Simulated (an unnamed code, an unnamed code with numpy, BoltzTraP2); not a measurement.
# Strain and the band edges of RaF2, part 2 of 2

What does a small strain do to the gap and valleys of RaF2?

unnamed code; DFT PBEsol, scalar-relativistic, plane waves, PAW.

So far. Step 7 (Strained cell: along z, -0.5 %): The run ends at a pressure of -0.70 GPa.

The database entry behind the starting cell is an old determination (1936), so it need not match the best structure at ambient conditions.

### 8. Strained cell: shear along [111], +0.5 % (continued)

From the run's Fermi level; bands 1 to 17 are filled. Levels at the listed points:

```csv
k1,k2,k3,band 15 (eV),band 16 (eV),band 17 (eV),band 18 (eV),band 19 (eV),band 20 (eV)
0,0,0,-3.132,-3.132,-3.131,2.982,6.751,6.751
0,-0.2442,0.2442,-3.563,-3.225,-2.953,5.098,6.474,6.521
-0.2442,0,0.2442,-3.563,-3.225,-2.953,5.098,6.474,6.521
-0.2442,0.2442,0,-3.563,-3.225,-2.953,5.098,6.474,6.521
-0.2442,-0.4883,-0.2442,-3.569,-3.218,-2.963,5.07,6.418,6.574
-0.2442,-0.2442,-0.4883,-3.569,-3.218,-2.963,5.07,6.418,6.574
-0.4883,-0.2442,-0.2442,-3.569,-3.218,-2.963,5.07,6.418,6.574
```

### 9. Strained cell: shear along [111], -0.5 %

The opposite sign, so that central differences cancel the even orders.

The cell differs from the one that the last finished run ended in (a 4.525 → 4.480 Å, b 4.525 → 4.480 Å, c 4.525 → 4.480 Å, α 59.3 → 60.7°, β 59.3 → 60.7°, γ 59.3 → 60.7°).

input.yaml

```yaml
crystal:
  lattice:
    - [-0.03184, 3.16808, 3.16808]
    - [3.16808, -0.03184, 3.16808]
    - [3.16808, 3.16808, -0.03184]
  atoms:
    - { symbol: Ra, position: [0.0, 0.0, 0.0] }
    - { symbol: F, position: [0.25, 0.25, 0.25] }
    - { symbol: F, position: [0.75, 0.75, 0.75] }
kpoints:
  mp_grid: { grid: [6, 6, 6] }
hamiltonian:
  xc: pbesol
scf:
  occupations: { method: gaussian, width: 0.01 }
  n_extra_bands: 6
output:
  forces: true
  stress: true
  eigenvalues: true
  eigenstates:
    kpoints:
      - [0.0, 0.0, 0.0]
      - [0.0, -0.244166902, 0.244166902]
      - [-0.244166902, 0.0, 0.244166902]
      - [-0.244166902, 0.244166902, 0.0]
      - [-0.244166902, -0.488333805, -0.244166902]
      - [-0.244166902, -0.244166902, -0.488333805]
      - [-0.488333805, -0.244166902, -0.244166902]
  write_potential: true
  volumetric_format: npy
relax:
  adjacent_minimum: "off"
  f_tol: 0.002
  max_steps: 30
```

Run with:

```
$ dft run input.yaml --threads 4 --pin off --max-ram 9216MiB --backend cpu --events-out ev --progress --plain --runs-dir out
```

Numbers of over 12 decimals in the logs are rounded to 6 here.

Output:

```text
[...]
Crystal: 3 atoms, lattice volume = 64.553 Å³
Basis set: ecut = 540 eV, 1831 PW (Γ), exchange–correlation on 80×80×80 points (8 copies of the dense FFT grid, shifted against one another)
Bands: 23, of which v1, the nominal top of the filled ones, is band 17 counted from 1 (16 counted from 0)
Symmetry: 12 space group operations
[...]
k-point 31: bands = [... 13 lower, 3.8608, 4.4153, 4.5504, 4.5504, 13.6057, 13.8790, 14.1780, 14.1780, ... 2 higher]
--- Relaxed structure (3 steps of the walk, 2 accepted, 0 SCFs on fresh bases) ---
  F+E_penalty+E_count = -16792.04022393 eV   max|allowed force component| = 5.266e-4 eV/Å
  atoms:
    - { symbol: Ra, position: [0, 0, 0] }
    - { symbol: F, position: [0.251038, 0.251038, 0.251038] }
    - { symbol: F, position: [0.748962, 0.748962, 0.748962] }
[key lines of the parts left out:]
SCF converged after 6 iterations
Free energy (F): -16792.040224 eV
Fermi energy:    7.626124 eV
P = ⅓ Tr σ = -0.9551 GPa (-9.551 kbar)
```

It took 3.6 s on 4 threads of Arm Neoverse V2, shared host; peak memory 0.56 GiB.

From the run's Fermi level; bands 1 to 17 are filled. Levels at the listed points:

```csv
k1,k2,k3,band 15 (eV),band 16 (eV),band 17 (eV),band 18 (eV),band 19 (eV),band 20 (eV)
0,0,0,-3.133,-3.132,-3.132,2.982,6.751,6.751
0,-0.2442,0.2442,-3.569,-3.219,-2.963,5.07,6.418,6.572
-0.2442,0,0.2442,-3.569,-3.219,-2.963,5.07,6.418,6.572
-0.2442,0.2442,0,-3.569,-3.219,-2.963,5.07,6.418,6.572
-0.2442,-0.4883,-0.2442,-3.563,-3.224,-2.953,5.098,6.475,6.52
-0.2442,-0.2442,-0.4883,-3.563,-3.224,-2.953,5.098,6.475,6.52
-0.4883,-0.2442,-0.2442,-3.563,-3.224,-2.953,5.098,6.475,6.52
```

### 10. Deformation potentials

Levels of different cells share no zero. Differences between bands need none; single edges are taken against the potential at the nuclei and a deep semicore band.

This step: DFT PBEsol, scalar-relativistic, plane waves, PAW (unnamed code with numpy post-processing).

This step gave:

| Quantity | Value |
| --- | --- |
| bulk modulus | 51.7 GPa |
| conduction volume potential | 1.504 eV, from the deepest semicore band |
| valence volume potential | 4.793 eV, from the deepest semicore band |
| C11 | 80.5 GPa |
| C12 | 37.3 GPa |
| C44 | 23 GPa |
| effective acoustic potentials | 1.5 eV, electrons, as the scattering model takes them: the volume part, with a shear part where a uniaxial potential or b and d were obtained; below cubic symmetry the r.m.s. over the strain directions that were run, each counted once |
| volume deformation potential of the gap | -3.289 eV, dE_gap/dlnV |
| pressure coefficient of the gap | 63.6 meV/GPa |

Central differences at +-0.005; hydro per unit volume strain; trig: xy = yz = xz; mean over a degenerate set; potential at the nuclei: smooth potential under a Gaussian of 0.2 Å, mean over atoms; neither reference gives absolute potentials. Deformation, by row:

```csv
strain,band,point,kx (Å⁻¹),ky (Å⁻¹),kz (Å⁻¹),"dE/d(strain), from the electrostatic potential at the nuclei (eV)",the same from the deepest semicore band (eV),lowest branch less the mean (eV),highest branch less the mean (eV)
hydro,conduction,Γ,0,0,0,-2.593,1.504,-,-
hydro,valence,Γ-K 0.65,0,0.482,-0.482,0.697,4.793,-,-
zz,conduction,Γ,0,0,0,-2.593,1.503,-,-
zz,valence,Γ-K 0.65,0,0.482,-0.482,0.703,4.8,-,-
zz,valence,Γ-K 0.65,0.482,-0.482,0,0.685,4.782,-,-
trig,conduction,Γ,0,0,0,-0.005,-0.004,-,-
trig,valence,Γ-K 0.65,0,0.482,-0.482,0.972,0.973,-,-
trig,valence,Γ-K 0.65,-0.482,0,-0.482,-0.995,-0.994,-,-
```

One per cent more volume, by uniform scaling, moves the gap of 5.94 eV by -33 meV.

### 11. What came out

| Property | Result |
| --- | --- |
| bulk modulus | 51.7 GPa |
| conduction volume potential | 1.504 eV, from the deepest semicore band |
| valence volume potential | 4.793 eV, from the deepest semicore band |
| C11 | 80.5 GPa |
| C12 | 37.3 GPa |
| C44 | 23 GPa |
| effective acoustic potentials | 1.5 eV, electrons, as the scattering model takes them: the volume part, with a shear part where a uniaxial potential or b and d were obtained; below cubic symmetry the r.m.s. over the strain directions that were run, each counted once |
| volume deformation potential of the gap | -3.289 eV, dE_gap/dlnV |
| pressure coefficient of the gap | 63.6 meV/GPa |

**Reading.** The gap changes by -3.29 eV per unit of uniform volume strain, and by 64 meV per GPa of hydrostatic pressure. Uniform shrinking of the cell opens the gap. Differences between bands need no reference. Shifts of a single edge depend on the reference, and neither one used here is absolute. Spin–orbit coupling is left out, which can shift and split bands of the heavier elements. Heavy hole masses rest on level differences of a few meV, which the changing plane-wave count disturbs at this cutoff; they can be off by a quarter.

[Launcher and loader lines and one remark on files are left out of these logs.]

[Logs are printed without paths, hosts, clocks, repeated set-up lines and the standing remarks that a program may print on its own settings, such as how far it seeks lower states.]

[Hosts, paths, dates, database ids (printed as entryN), source tags and the programs' standing remarks are cut or masked in the printed files.]
